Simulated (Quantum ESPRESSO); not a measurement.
# Li2O (Fm-3m): interpolated phonons against the q mesh, part 3 of 4

How many wavevectors do the phonons of Li2O (Fm-3m) need?

Quantum ESPRESSO 7.5; DFT LDA, scalar-relativistic, plane waves, PseudoDojo norm-conserving pseudopotentials.

So far, highest frequency (cm⁻¹): step 7 (interpolated phonon bands) 757. The relaxed cell has a = 4.491 Å (conventional setting).

## 9. Zone-centre analysis

A rigid shift of the crystal must cost nothing, but grids and finite bases break this; the acoustic sum rule is imposed before the matrix is diagonalised again. With Born charges the intensities follow, and the static dielectric tensor.

Contents of dynmat.in:

```
 &input
    fildyn='x.dyn1',
    asr='simple',
    fileig='dynmat.eig',
    lperm=.true.,
 /
```

Launch:

```sh
$ dynmat.x -in dynmat.in > dynmat.out
```

Numbers of over 12 decimals in the logs are rounded to 6 here.

Output:

```text
[banner, memory and clock lines left out]
Program DYNMAT v.7.5

     Reading Dynamical Matrix from file x.dyn1
     ...Force constants read
     ...epsilon and Z* read
     A direction for q was not specified:TO-LO splitting will be absent

     Polarizability (A^3 units)
     multiply by 0.612639 for Clausius-Mossotti correction
         3.418379    0.000000   -0.000000
         0.000000    3.418379   -0.000000
         0.000000   -0.000000    3.418379

     IR activities are in (D/A)^2/amu units

# mode   [cm-1]    [THz]      IR
    1     -0.00   -0.0000    0.0000
    2      0.00    0.0000    0.0000
    3      0.00    0.0000    0.0000
    4    481.04   14.4211    9.8109
    5    481.04   14.4211    9.8109
    6    481.04   14.4211    9.8109
    7    562.80   16.8723    0.0000
    8    562.80   16.8723    0.0000
    9    562.80   16.8723    0.0000

Electronic dielectric permittivity tensor (relative, adimensional)
         2.896851    0.000000   -0.000000
         0.000000    2.896851   -0.000000
         0.000000   -0.000000    2.896851

 ... with zone-center polar mode contributions
         6.889907    0.000000    0.000000
         0.000000    6.889907    0.000000
         0.000000    0.000000    6.889907

[end of the log left out, with the tail of the file of modes that dynmat.x writes under the same name]
```

It took 0.47 s on 1 thread of Arm Neoverse V1, shared host.

Numbers from this step:

- mean static dielectric constant: 6.890

Unit eigenvectors of the mass-weighted matrix after the sum rule; no LO-TO term. Modes at Γ, with each element's share of the kinetic energy:

```csv
mode,frequency (cm⁻¹),symmetry,Li %,O %
1,0.0,acoustic,46,54
2,0.0,acoustic,46,54
3,0.0,acoustic,46,54
4,481.0,T1u,54,46
5,481.0,T1u,54,46
6,481.0,T1u,54,46
7,562.8,T2g,100,0
8,562.8,T2g,100,0
9,562.8,T2g,100,0
```

Displacements in mode 5 (481.0 cm⁻¹), the largest set to 1:
```
Li1 -1.00 -0.15  0.00
Li2 -1.00 -0.15  0.00
O3   0.87  0.13  0.00
```

Displacements in mode 7 (562.8 cm⁻¹), the largest set to 1:
```
Li1  1.00 -0.27  0.38
Li2 -1.00  0.27 -0.38
O3   0.00  0.00  0.00
```

Degenerate modes summed, no LO-TO term. Lines of the infrared spectrum (strongest = 100):

| position (cm⁻¹) | lines merged | label | IR intensity, relative |
| --- | --- | --- | --- |
| 481 | 3 | T1u | 100 |
| 563 | 3 | T2g | 0.0 |

Static dielectric tensor (ions relaxed, fixed cell):

```
6.89 0.00 0.00
0.00 6.89 0.00
0.00 0.00 6.89
```

The rule moves no optical mode by more than 0.1 cm⁻¹.

## 10. Modes along a direction of q (1 0 0)

A longitudinal polar mode sets up a macroscopic field that stiffens it; the term hangs on the direction from which q goes to zero.

Contents of dynmat.in:

```
 &input
    fildyn='x.dyn1',
    asr='simple',
    fileig='dynmat.eig',
    q(1)=1.0,
    q(2)=0.0,
    q(3)=0.0,
 /
```

Launch:

```sh
$ dynmat.x -in dynmat.in > dynmat.out
```

Output:

```text
[banner, memory and clock lines left out]
Program DYNMAT v.7.5

     Reading Dynamical Matrix from file x.dyn1
     ...Force constants read
     ...epsilon and Z* read

     Polarizability (A^3 units)
     multiply by 0.612639 for Clausius-Mossotti correction
         3.418379    0.000000   -0.000000
         0.000000    3.418379   -0.000000
         0.000000   -0.000000    3.418379

     IR activities are in (D/A)^2/amu units

# mode   [cm-1]    [THz]      IR
    1     -0.00   -0.0000    0.0000
    2     -0.00   -0.0000    0.0000
    3     -0.00   -0.0000    0.0000
    4    481.04   14.4211    9.8109
    5    481.04   14.4211    9.8109
    6    562.80   16.8723    0.0000
    7    562.80   16.8723    0.0000
    8    562.80   16.8723    0.0000
    9    741.86   22.2404    9.8109

[end of the log left out, with the tail of the file of modes that dynmat.x writes under the same name]
```

It took 0.46 s on 1 thread.

This step gave:

```
highest mode moved by the LO-TO term : 741.9 cm⁻¹
```

Zone-centre frequencies as printed; negative means imaginary. Modes:

```csv
mode,frequency (cm⁻¹)
1,0
2,0
3,0
4,481
5,481
6,562.8
7,562.8
8,562.8
9,741.9
```

The field moves one mode, from 481 to 742 cm⁻¹; the others stay.

## 11. Phonons on a q mesh, q mesh 1×1×1

Linear response treats each wavevector in the unit cell, with no supercell; the 1×1×1 mesh fixes the range of the force constants to be had.

It starts from a fresh copy of the ground state of step 4.

Contents of ph.in:

```
phonons
 &inputph
    prefix='x',
    outdir='./tmp',
    fildyn='x.dyn',
    tr2_ph=1.0d-18,
    epsil=.true.,
    ldisp=.true.,
    nq1=1,
    nq2=1,
    nq3=1,
 /
```

Launch:

```sh
$ OMP_NUM_THREADS=1 mpirun -n 4 ph.x -nk 4 -in ph.in > ph.out
```

Output:

```text
[banners, grids, parts of the stress and lines that vanish by symmetry left out]
[banner, memory and clock lines left out]
Program PHONON v.7.5

[...]
Exchange-correlation= PW
                           (   1   4   0   0   0   0   0)
[...]
(   1 q-points):
[...]
kinetic-energy cut-off    =      84.0000  Ry
     charge density cut-off    =     336.0000  Ry
     convergence threshold     =      1.0E-18
[...]
Exchange-correlation= PW
                           (   1   4   0   0   0   0   0)
[...]
q = (   0.0000000   0.0000000   0.0000000 )
     49 Sym.Ops. (with q -> -q+G )
     G cutoff =  613.0302  (  16049 G-vectors)     FFT grid: ( 36, 36, 36)
     number of k points=    29
[...]
Mode symmetry, O_h (m-3m)  point group:
[...]
Dielectric constant
[...]
End of electric fields calculation
          Dielectric constant in cartesian axis
[...]
Effective charges (d Force / dE) in cartesian axis with asr applied:
           atom    1  Li    Mean Z*:        0.88889
[...]
atom    2  Li    Mean Z*:        0.88889
[...]
atom    3  O     Mean Z*:       -1.77778
[...]
Effective charges (d P / du) in cartesian axis
[...]
q = (    0.000000000   0.000000000   0.000000000 )
[...]
freq (    1) =       0.012366 [THz] =       0.412486 [cm-1]
     freq (    2) =       0.012366 [THz] =       0.412486 [cm-1]
     freq (    3) =       0.012366 [THz] =       0.412486 [cm-1]
     freq (    4) =      14.421218 [THz] =     481.040052 [cm-1]
     freq (    5) =      14.421218 [THz] =     481.040052 [cm-1]
     freq (    6) =      14.421218 [THz] =     481.040052 [cm-1]
     freq (    7) =      16.872694 [THz] =     562.812497 [cm-1]
     freq (    8) =      16.872694 [THz] =     562.812497 [cm-1]
     freq (    9) =      16.872694 [THz] =     562.812497 [cm-1]
[...]
Mode symmetry, O_h (m-3m)  point group:
     freq (   1-   3) =          0.4  [cm-1]   --> T_1u G_15  G_4- I
     freq (   4-   6) =        481.0  [cm-1]   --> T_1u G_15  G_4- I
     freq (   7-   9) =        562.8  [cm-1]   --> T_2g G_25' G_5+ R
```

It took 54 s on 4 MPI ranks.

This step gave:

```yaml
lowest_mode_on_the_q_mesh_acoustic_ones_at_the_zone_centre_apart: 481.0 cm⁻¹
```

Frequencies (cm⁻¹) at each irreducible wavevector; negative means imaginary. Frequencies by wavevector:

```csv
q (fractions),star,mode 1,mode 2,mode 3,mode 4,mode 5,mode 6,mode 7,mode 8,mode 9
0 0 0,1,0.41,0.41,0.41,481,481,481,562.8,562.8,562.8
```

## 12. Fourier transform to real space, q mesh 1×1×1

The dynamical matrices of the mesh are Fourier-transformed to force constants in real space, after the long-range dipole part is taken out.

Contents of q2r.in:

```
 &input
    fildyn='x.dyn',
    zasr='simple',
    flfrc='x.fc',
 /
```

Launch:

```sh
$ q2r.x < q2r.in > q2r.out
```

Output:

```text
[banners, grids, parts of the stress and lines that vanish by symmetry left out]
[banner, memory and clock lines left out]
Program Q2R v.7.5

  reading grid info from file x.dyn0

  reading force constants from file x.dyn1
 macroscopic fields = T
   2.89685   0.00000   0.00000
   0.00000   2.89685  -0.00000
[...]
na=            1
[...]
na=            2
[...]
na=            3
[...]
-0.00000  -1.77766  -0.00000
   0.00000   0.00000  -1.77766
  alpha Ewald:    1.824495
  nqs=            1
 q=   0.00000000  0.00000000  0.00000000

      q-space grid ok, #points =    1

      fft-check success (sum of imaginary terms < 10^-12)
```

Elapsed: 0.46 s, on 1 thread.

## 13. Interpolated phonon bands, q mesh 1×1×1

From the force constants any wavevector is cheap; points of the mesh come back as solved, but for the sum rule and, in polar crystals, the LO-TO term at Γ; the rest is interpolation.

Contents of matdyn.in:

```
 &input
    asr='simple',
    flfrc='x.fc',
    flfrq='x.freq',
    flvec='x.modes',
    q_in_band_form=.true.,
    q_in_cryst_coord=.true.,
 /
8
  0.0000000   0.0000000   0.0000000  12  ! GAMMA
 -0.0000000   0.5000000   0.5000000  12  ! X
 -0.0000000   0.6250000   0.3750000   1  ! U
 -0.3750000   0.3750000   0.0000000  12  ! K
  0.0000000   0.0000000   0.0000000  12  ! GAMMA
 -0.0000000   0.5000000   0.0000000  12  ! L
 -0.2500000   0.5000000   0.2500000  12  ! W
 -0.0000000   0.5000000   0.5000000   1  ! X
```

Launch:

```sh
$ matdyn.x -in matdyn.in > matdyn.out
```

Output:

```text
[banner, memory and clock lines left out]
Program MATDYN v.7.5

 mass for atomic type   1 not given; uses mass from file x.fc
 mass for atomic type   2 not given; uses mass from file x.fc
```

Wall time 0.47 s (1 thread).

Matdyn.x, sum rule simple. Phonon branches along the path, in cm⁻¹:

| point | branch 1 | branch 2 | branch 3 | branch 4 | branch 5 | branch 6 | branch 7 | branch 8 | branch 9 |
| --- | --- | --- | --- | --- | --- | --- | --- | --- | --- |
| Γ | 0 | 0 | 0 | 481 | 481 | 563 | 563 | 563 | 742 |
| halfway | 216 | 216 | 219 | 466 | 466 | 534 | 534 | 534 | 710 |
| X | 328 | 328 | 371 | 434 | 434 | 502 | 502 | 502 | 610 |
| halfway | 328 | 328 | 373 | 439 | 439 | 498 | 498 | 498 | 611 |
| U | 324 | 324 | 375 | 455 | 455 | 485 | 486 | 486 | 614 |
| jump to K | 324 | 324 | 367 | 455 | 455 | 455 | 486 | 486 | 641 |
| halfway | 226 | 226 | 230 | 469 | 469 | 526 | 526 | 526 | 710 |
| Γ | 0 | 0 | 0 | 481 | 481 | 563 | 563 | 563 | 742 |
| halfway | 190 | 190 | 192 | 472 | 472 | 537 | 537 | 537 | 720 |
| L | 288 | 288 | 318 | 469 | 469 | 477 | 495 | 495 | 675 |
| halfway | 307 | 307 | 340 | 469 | 469 | 474 | 483 | 483 | 658 |
| W | 328 | 328 | 381 | 469 | 469 | 469 | 469 | 469 | 614 |
| halfway | 328 | 328 | 375 | 444 | 444 | 493 | 493 | 493 | 612 |
| X | 328 | 328 | 371 | 434 | 434 | 502 | 502 | 502 | 610 |

The phonon branches as a text plot (rows in cm⁻¹):

```
    726 |******                  *************
    696 |      ***            ***             ***
    665 |         **      ****                   ******
    634 |           *                                  ***
    603 |            *****                                *******
    572 |***                        *****
    541 |   *****               ****     *****
    510 |        *******      **              ***             ***
    479 |*******        **************************************
    448 |       **********                                  *****
    417 |
    386 |            *****                                *******
    355 |           *     **                          ****
    325 |          ***********                   ***** **********
    294 |        **          **                 *******
    263 |       **             *               **
    232 |      **               *            **
    201 |     **                 *          **
    170 |     *                   *        *
    139 |    *                            *
    108 |   *                      *     *
     77 |  *                        *   *
     46 | *                          **
     15 |*                             *
         Γ           X  U|K            Γ         L        W     X
```

## 14. Sums over the zone, q mesh 1×1×1

Sums over the zone need many more wavevectors than were solved, so the interpolation is sampled on a dense mesh.

Contents of matdyn.in:

```
 &input
    asr='simple',
    flfrc='x.fc',
    dos=.true.,
    fldos='x.dos',
    nk1=17,
    nk2=17,
    nk3=17,
    deltaE=1.0,
 /
```

Launch:

```sh
$ matdyn.x -in matdyn.in > matdyn.out
```

Output:

```text
[banner, memory and clock lines left out]
Program MATDYN v.7.5

 mass for atomic type   1 not given; uses mass from file x.fc
 mass for atomic type   2 not given; uses mass from file x.fc
```

Run time: 18 s. Hardware: 1 thread.

The phonon density of states has structure finer than the step of the table below, so its rows give means over 20 cm⁻¹, whole bins alone (the curve runs from 0 to 740 cm⁻¹). Peaks (cm⁻¹: height): total 324.0: 0.0431, 468.0: 0.223; Li 468.0: 0.193; O 324.0: 0.0399, 468.0: 0.0305.

Tetrahedra. Phonon density of states against wavenumber; means over each step; values in 1/cm⁻¹/cell:

| wavenumber (cm⁻¹) | total | Li | O |
| --- | --- | --- | --- |
| 20 | 1.5e-5 | 6.5e-6 | 8.0e-6 |
| 40 | 8.0e-5 | 3.6e-5 | 4.5e-5 |
| 60 | 3.1e-4 | 1.4e-4 | 1.7e-4 |
| 80 | 5.9e-4 | 2.7e-4 | 3.2e-4 |
| 100 | 9.6e-4 | 4.3e-4 | 5.3e-4 |
| 120 | 0.00146 | 6.5e-4 | 8.2e-4 |
| 140 | 0.00206 | 8.9e-4 | 0.00117 |
| 160 | 0.00286 | 0.00120 | 0.00166 |
| 180 | 0.00383 | 0.00156 | 0.00228 |
| 200 | 0.00511 | 0.00198 | 0.00313 |
| 220 | 0.00678 | 0.00248 | 0.00430 |
| 240 | 0.00910 | 0.00307 | 0.00603 |
| 260 | 0.0127 | 0.00379 | 0.00886 |
| 280 | 0.0199 | 0.00481 | 0.0151 |
| 300 | 0.0297 | 0.00514 | 0.0246 |
| 320 | 0.0338 | 0.00359 | 0.0302 |
| 340 | 0.00842 | 0.00247 | 0.00595 |
| 360 | 0.00817 | 0.00235 | 0.00582 |
| 380 | 0.00446 | 0.00103 | 0.00342 |
| 400 | 0 | 0 | 0 |
| 420 | 0 | 0 | 0 |
| 440 | 0.0104 | 0.00986 | 5.7e-4 |
| 460 | 0.0816 | 0.0711 | 0.0105 |
| 480 | 0.0605 | 0.0534 | 0.00709 |
| 500 | 0.0491 | 0.0480 | 0.00116 |
| 520 | 0.0291 | 0.0290 | 1.2e-4 |
| 540 | 0.0162 | 0.0162 | 9.0e-6 |
| 560 | 0.00458 | 0.00458 | 0 |
| 580 | 0 | 0 | 0 |
| 600 | 1.1e-4 | 8.9e-5 | 1.7e-5 |
| 620 | 0.00508 | 0.00404 | 0.00104 |
| 640 | 0.00859 | 0.00643 | 0.00216 |
| 660 | 0.00980 | 0.00684 | 0.00296 |
| 680 | 0.00987 | 0.00637 | 0.00350 |
| 700 | 0.00909 | 0.00548 | 0.00361 |
| 720 | 0.00585 | 0.00333 | 0.00252 |

## 15. The two compared: q mesh 4x4x4 and q mesh 1x1x1

Worked out from the results:

| Property | Result |
| --- | --- |
| root-mean-square difference on the path | 61.5 cm⁻¹ |
| largest difference on the path | 202.3 cm⁻¹ |

The two runs side by side. Further quantities:

```csv
quantity,q mesh 4x4x4,q mesh 1x1x1
"CPU time (s, shared host)",5400,230
```

## 16. Linear response on the mesh, q mesh 2×2×2

Linear response treats each wavevector in the unit cell, with no supercell; the 2×2×2 mesh fixes the range of the force constants to be had.

It starts from a fresh copy of the ground state of step 4.

Changes to ph.in since step 11:

```diff
@@ -8,5 +8,5 @@
     ldisp=.true.,
-    nq1=1,
-    nq2=1,
-    nq3=1,
+    nq1=2,
+    nq2=2,
+    nq3=2,
  /
```

Launch:

```sh
$ OMP_NUM_THREADS=1 mpirun -n 4 ph.x -nk 4 -in ph.in > ph.out
```

Output:

```text
[banners, grids, parts of the stress and lines that vanish by symmetry left out]
[banner, memory and clock lines left out]
Program PHONON v.7.5

[...]
Exchange-correlation= PW
                           (   1   4   0   0   0   0   0)
[...]
(   3 q-points):
[...]
kinetic-energy cut-off    =      84.0000  Ry
     charge density cut-off    =     336.0000  Ry
     convergence threshold     =      1.0E-18
[...]
Exchange-correlation= PW
                           (   1   4   0   0   0   0   0)
[...]
q = (   0.0000000   0.0000000   0.0000000 )
     49 Sym.Ops. (with q -> -q+G )
     G cutoff =  613.0302  (  16049 G-vectors)     FFT grid: ( 36, 36, 36)
     number of k points=    29
[...]
Mode symmetry, O_h (m-3m)  point group:
[...]
Dielectric constant
[...]
End of electric fields calculation
          Dielectric constant in cartesian axis
[...]
End of self-consistent calculation
     Convergence has been achieved
     Representation #   6 modes #   8   9
[...]
End of self-consistent calculation
     Convergence has been achieved
[...]
q = (    0.000000000  -1.000000000   0.000000000 )
[...]
freq (    2) =       9.221191 [THz] =     307.585814 [cm-1]
     freq (    3) =       9.221191 [THz] =     307.585814 [cm-1]
     freq (    4) =      11.581406 [THz] =     386.314135 [cm-1]
     freq (    5) =      11.581406 [THz] =     386.314135 [cm-1]
     freq (    6) =      14.650052 [THz] =     488.673119 [cm-1]
     freq (    7) =      18.581008 [THz] =     619.795715 [cm-1]
     freq (    8) =      18.581008 [THz] =     619.795715 [cm-1]
     freq (    9) =      22.687665 [THz] =     756.779034 [cm-1]
[...]
Mode symmetry, D_4h(4/mmm) point group:
     freq (   1-   1) =        263.9  [cm-1]   --> B_1u X_2' M_2'
     freq (   2-   3) =        307.6  [cm-1]   --> E_g  X_5  M_5
     freq (   4-   5) =        386.3  [cm-1]   --> E_u  X_5' M_5'
     freq (   6-   6) =        488.7  [cm-1]   --> A_2u X_4' M_4'
     freq (   7-   8) =        619.8  [cm-1]   --> E_u  X_5' M_5'
     freq (   9-   9) =        756.8  [cm-1]   --> A_1g X_1  M_1
```

It took 3.5 min on 4 MPI ranks; 14 min of CPU time.

Read from the output:

```yaml
lowest_mode_on_the_q_mesh_acoustic_ones_at_the_zone_centre_apart: 263.9 cm⁻¹
```

Frequencies (cm⁻¹) at each irreducible wavevector; negative means imaginary. Frequencies by wavevector:

```csv
q (fractions),star,mode 1,mode 2,mode 3,mode 4,mode 5,mode 6,mode 7,mode 8,mode 9
0 0 0,1,0.41,0.41,0.41,481,481,481,562.8,562.8,562.8
0 0 -0.5,4,289.2,289.2,438.2,482.8,482.8,508.6,508.6,589.3,595.1
0 -0.5 -0.5,3,263.9,307.6,307.6,386.3,386.3,488.7,619.8,619.8,756.8
```

## 17. Fourier transform to real space, q mesh 2×2×2

The dynamical matrices of the mesh are Fourier-transformed to force constants in real space, after the long-range dipole part is taken out.

q2r.in is that of step 12.

Launch:

```sh
$ q2r.x < q2r.in > q2r.out
```

Output:

```text
[banners, grids, parts of the stress and lines that vanish by symmetry left out]
[banner, memory and clock lines left out]
Program Q2R v.7.5

  reading grid info from file x.dyn0

  reading force constants from file x.dyn1
 macroscopic fields = T
   2.89685   0.00000   0.00000
   0.00000   2.89685  -0.00000
[...]
na=            1
[...]
na=            2
[...]
na=            3
[...]
-0.00000  -1.77766  -0.00000
   0.00000  -0.00000  -1.77766
  alpha Ewald:    1.824495
  nqs=            1
 q=   0.00000000  0.00000000  0.00000000
  reading force constants from file x.dyn2
  alpha Ewald:    1.824495
  nqs=            4
 q=   0.50000000 -0.50000000  0.50000000
[...]
reading force constants from file x.dyn3
  alpha Ewald:    1.824495
  nqs=            3
[...]
q=  -1.00000000  0.00000000  0.00000000
 q=   0.00000000  0.00000000  1.00000000

      q-space grid ok, #points =    8

      fft-check success (sum of imaginary terms < 10^-12)
```

The job ended after 0.47 s (1 thread).

(Part 3 of 4 ends here.)

[Host names and launcher messages were left out of these logs when they were recorded.]

[Logs are printed without paths, hosts, clocks, repeated set-up lines and the standing remarks that a program may print on its own settings, such as how far it seeks lower states.]

[Hosts, paths, dates, database ids (printed as entryN), source tags and the programs' standing remarks are cut or masked in the printed files.]
